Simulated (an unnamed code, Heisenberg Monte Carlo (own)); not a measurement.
# From J_ij to an ordering temperature, by hand: CoO

Task: from a short table of exchange couplings for CoO, derive the molecular field and what follows from it.

Method: PBEsol with U = 3.5 eV on Co d; plane-wave spin-polarised DFT, collinear, default PAW files, exchange couplings from one run's states, in the unnamed code.

In doubt: couplings from runs with rigid moments are approximate, which bears on exchange couplings and what follows from them.

**1. The starting structure**

Symmetry: I4/mmm, No. 139, tetragonal system. Conventional cell: a = 3.016 Å, b = 3.016 Å, c = 4.214 Å, α = 90.00°, β = 90.00°, γ = 90.00°. Nearest to Co lie 6 O at 2.11 to 2.13 Å. O has 6 Co at 2.11 to 2.13 Å nearest. Farther neighbours and most contacts between anions are not listed.

**2. What the run gave**

Input file input.yaml:

```yaml
crystal:
  lattice:
    - [-1.508, 1.508, 2.1072475377]
    - [3.016, -3.016, 4.2144950754]
    - [1.508, 1.508, -2.1072475377]
  atoms:
    - { symbol: Co, position: [0.0, 0.0, 0.0], spin: 2.5 }
    - { symbol: Co, position: [0.0, 0.5, 0.0], spin: -2.5 }
    - { symbol: O, position: [0.5, 0.25, 0.0] }
    - { symbol: O, position: [0.5, 0.75, 0.0] }
magnetization:
  spin_polarized: true
kpoints:
  mp_grid: { grid: [14, 7, 14] }
  band_path:
    path:
      - [0.0, 0.0, 0.0]
      - [0.3445074879, -0.6890149759, 0.3445074879]
      - [0.6554925121, -0.3109850241, -0.3445074879]
      - [0.5, 0.0, -0.5]
      - [0.0, 0.0, 0.0]
      - [0.5, 0.5, -0.5]
      - [0.6859850241, 0.1280299517, -0.3140149759]
    npoints: 11
hamiltonian:
  xc: pbesol
  hubbard:
    sites: [{ species: Co, l: d, u_eff: 3.5, starting_ns: occupation_matrices }]
scf:
  occupations: { method: fermi_dirac, width: 0.02 }
  lower_state_search: "off"
output:
  write_bands: true
  eigenstates:
    nscf_kmesh: { grid: [14, 7, 14] }
    top_band: c46
    exchange_couplings: { magnetic: [{ species: Co }] }
checkpoint:
  read: ground.run
```

On the command line:

```bash
> dft run input.yaml --threads 4 --pin off --max-ram 8192MiB --backend cpu --events-out ev --progress --plain --runs-dir out
```

Numbers of over 12 decimals in the logs are rounded to 6 here.

Log:

```text
[...]
k-point 1 ↑: bands = [... 19 lower, 11.4015, 11.5876, 11.7045, 12.0655, 15.3160, 15.6247, 16.4913, 16.6568, ... 4 higher]
  k-point 2 ↑: bands = [... 19 lower, 11.3805, 11.5723, 11.9349, 12.1196, 15.3318, 15.8911, 16.6512, 17.1802, ... 4 higher]
  k-point 371 ↓: bands = [... 19 lower, 11.6790, 11.8232, 12.1326, 12.5294, 15.5988, 16.4125, 16.4729, 20.8350, ... 4 higher]
Occupation matrices written to <dir>
[key lines of the parts left out:]
SCF converged after 16 iterations
Magnetization: 0.0000 μB (23.0000 up, 23.0000 down)
Free energy (F): -11302.976432 eV
Fermi energy:    13.994282 eV
```

Elapsed: 13 min, on 4 threads of Intel Xeon 6975P-C (Granite Rapids), shared host; peak memory 2.3 GiB; 51 min of CPU time.

This run about the antiferromagnetic state, at constrained moments, gave the couplings below. The convention is E = −Σ J_ij e_i·e_j over ordered pairs of unit vectors, so every pair counts twice and J > 0 favours parallel moments. The Co atoms that carry the moments see the same couplings, so one of them stands for all; s is +1 for neighbours whose moment is parallel in this state and −1 for opposed ones.

```csv
distance (Å),neighbours z,s,J (meV)
3.00,4,+1,2.08
3.00,4,-1,0.377
3.02,2,+1,1.85
3.02,2,-1,0.403
4.21,2,-1,-7.7
4.27,4,-1,-7.63
```

Shells beyond 4.27 Å are left out: from this cut on the running sum stays, over the next shells, within 2.5 % of the sum out to 9.5 Å, so closeness to the program's value is partly built in; the exercise shows the formula.

**3. The molecular field**

Replace the neighbours of one spin by their thermal mean, ⟨e_j⟩ = s_j m ẑ. Since each pair enters the energy twice, the spin feels E = −h e_z with h = 2 J₀ m and J₀ = Σ z s J. A classical unit vector in this field has m = L(h/k_BT), and the Langevin function starts as L(x) ≈ x/3. A solution with m ≠ 0 first appears where 2 J₀/(3 k_BT) = 1.

| distance (Å) | z × s × J | term (meV) | running J₀ (meV) | 2 J₀/3k_B (K) |
| --- | --- | --- | --- | --- |
| 3.00 | 4 × (+1) × (2.08) | 8.32 | 8.32 | 64.4 |
| 3.00 | 4 × (-1) × (0.377) | -1.51 | 6.81 | 52.7 |
| 3.02 | 2 × (+1) × (1.85) | 3.7 | 10.5 | 81.3 |
| 3.02 | 2 × (-1) × (0.403) | -0.806 | 9.71 | 75.1 |
| 4.21 | 2 × (-1) × (-7.7) | 15.4 | 25.1 | 194 |
| 4.27 | 4 × (-1) × (-7.63) | 30.5 | 55.6 | 430 |

With k_B = 0.08617 meV/K: T = 2 × 55.63 / (3 × 0.08617) = 430 K. The program, summing all shells, gives 423 K.

**4. A check against total energies**

The energy of a collinear order is −Σ z s J a spin, with the signs s of that order. Summed by program over every pair out to 9.5 Å, against the free energies of self-consistent runs at a smearing of 0.02 eV (meV a magnetic atom, above «antiferro q=(0,1/2,0) +−»; q in fractions of the reciprocal vectors of the smallest cell):

| typed order | from the couplings | self-consistent | largest moment (μB) |
| --- | --- | --- | --- |
| ferro + | 87.6 | 103 | 2.59 |
| antiferro q=(0,0,1/2) +− | 105 | 123 | 2.58 |
| antiferro q=(1/2,1/2,1/2) +− | 106 | 123 | 2.58 |

**5. Outcome**

```
J₀ from the table                     : 55.6 meV
mean-field temperature by hand        : 430 K
mean-field temperature of the program : 423 K
```

In words: The table gives J₀ = 55.6 meV and a mean-field temperature of 430 K, 1.8 % from the program's value. Summed by distance, the neighbours at 4.27 Å support the order most, with 30.5 meV. The couplings miss the energies of the other orders by up to 15 %; leaving out the last 1 Å of pairs moves the sums by up to 0.180 meV. Fluctuations lower the estimate: 337 K by Tyablikov, 321 K by Monte Carlo (own code), smoothed heat-capacity peak and 360 K by its susceptibility peak, against 423 K in mean field.

Caveats: Couplings at another state differ pair by pair by 35 % of their summed size (both at rigid moments); this tests the other formula, not the couplings tabled. In sibling runs with other settings (the Hubbard U, the kind of rotation and the functional; 1 of 3 at rigid moments) the mean-field temperature, where this order stays the lowest by its couplings, runs from 441 to 638 K. This exercise is set only for crystals whose listed pairs give the program's mean-field value within 4 %, so that agreement is no test of the method. Temperatures are for classical spins of fixed length. The cell is a database entry; whether it is the phase that this substance takes at low temperature was not checked, so the results belong to this structure alone. The program's own search for lower states was off in the run that this rests on.

[Logs and program files are shortened in this print: banners, set-up blocks, solver, clock and traceback lines can be left out without a mark of their own.]

[Logs are printed without paths, hosts, clocks, repeated set-up lines and the standing remarks that a program may print on its own settings, such as how far it seeks lower states.]

[Hosts, paths, dates, database ids (printed as entryN), source tags and the programs' standing remarks are cut or masked in the printed files.]

[Where a cell is said to come from a database of computed structures, the database is the Materials Project.]
